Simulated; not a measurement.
## EuCuAs: which magnetic order is lowest: cost of one run

PBEsol with U = 6 eV on Eu f; plane-wave spin-polarised DFT, collinear, default PAW files, self-consistent single point. The cell holds 12 atoms.

This order needs a doubled cell of 12 atoms.

Input file input.yaml:

```yaml
crystal:
  lattice:
    - [4.1987926088, 0.0, 0.0]
    - [-4.1987926088, 7.2725221288, 0.0]
    - [0.0, 0.0, 8.33399635]
  atoms:
    - { symbol: Eu, position: [0.0, 0.0, 0.5], spin: 7.0 }
    - { symbol: Eu, position: [0.0, 0.5, 0.5], spin: -7.0 }
    - { symbol: Eu, position: [0.0, 0.0, 0.0], spin: -7.0 }
[... 3 atom lines left out ...]
    - { symbol: Cu, position: [0.33333333, 0.333333335, 0.75] }
    - { symbol: Cu, position: [0.33333333, 0.833333335, 0.75] }
    - { symbol: As, position: [0.33333333, 0.333333335, 0.25] }
    - { symbol: As, position: [0.33333333, 0.833333335, 0.25] }
    - { symbol: As, position: [0.66666667, 0.166666665, 0.75] }
    - { symbol: As, position: [0.66666667, 0.666666665, 0.75] }
magnetization:
  spin_polarized: true
kpoints:
  mp_grid: { grid: [10, 5, 4] }
hamiltonian:
  xc: pbesol
  hubbard: { sites: [{ species: Eu, l: f, u_eff: 6.0 }] }
scf:
  occupations: { method: fermi_dirac, width: 0.1 }
checkpoint:
  write: ground.run
  compress: false
  write_wavefunctions: false
  write_every: 100000
```

On the command line:

```console
> dft run input.yaml --threads 8 --pin off --max-ram 15360MiB --backend cpu --events-out ev --progress --plain --runs-dir out
```

The cutoff in use is 420 eV. For reference, a run of the same kind (12 atoms, 28 k-points, 140 bands, 4,909 plane waves and two spins; 23 SCF cycles) took 85 s and 3.1 GiB on the same hardware.

**Question.** How long does this run take on 8 threads of Intel Xeon Platinum 8259CL at 2.50GHz (Skylake/Cascade Lake), shared host, and how much memory does it need?

A cutoff of 420 eV is a sphere of radius 10.5 Å⁻¹, so a cell of 254 Å³ holds about V·G³/6π² = 4,973 plane waves. Symmetry cuts the 10×5×4 mesh from 200 to 54 points. The run has 54 k-points, 140 bands, 4,925 plane waves and two spins. Taking the work of a cycle as k-points × spins × bands × plane waves, that is 1.9 times the reference, or 2.7 min at the reference's 23 cycles. The run needed 17 SCF cycles, which makes it about 2 min. One copy of the wavefunctions takes 1.1 GiB at 16 bytes a coefficient, against 0.57 GiB in the reference; grids, projectors and work arrays come on top. Measured: about 2 min, with a peak of 3.8 GiB. The estimate holds within 25 %.

[Logs and program files are shortened in this print: banners, set-up blocks, solver, clock and traceback lines can be left out without a mark of their own.]

[Logs are printed without paths, hosts, clocks, repeated set-up lines and the standing remarks that a program may print on its own settings, such as how far it seeks lower states.]

[Hosts, paths, dates, database ids (printed as entryN), source tags and the programs' standing remarks are cut or masked in the printed files.]

[Where a cell is said to come from a database of computed structures, the database is the Materials Project.]
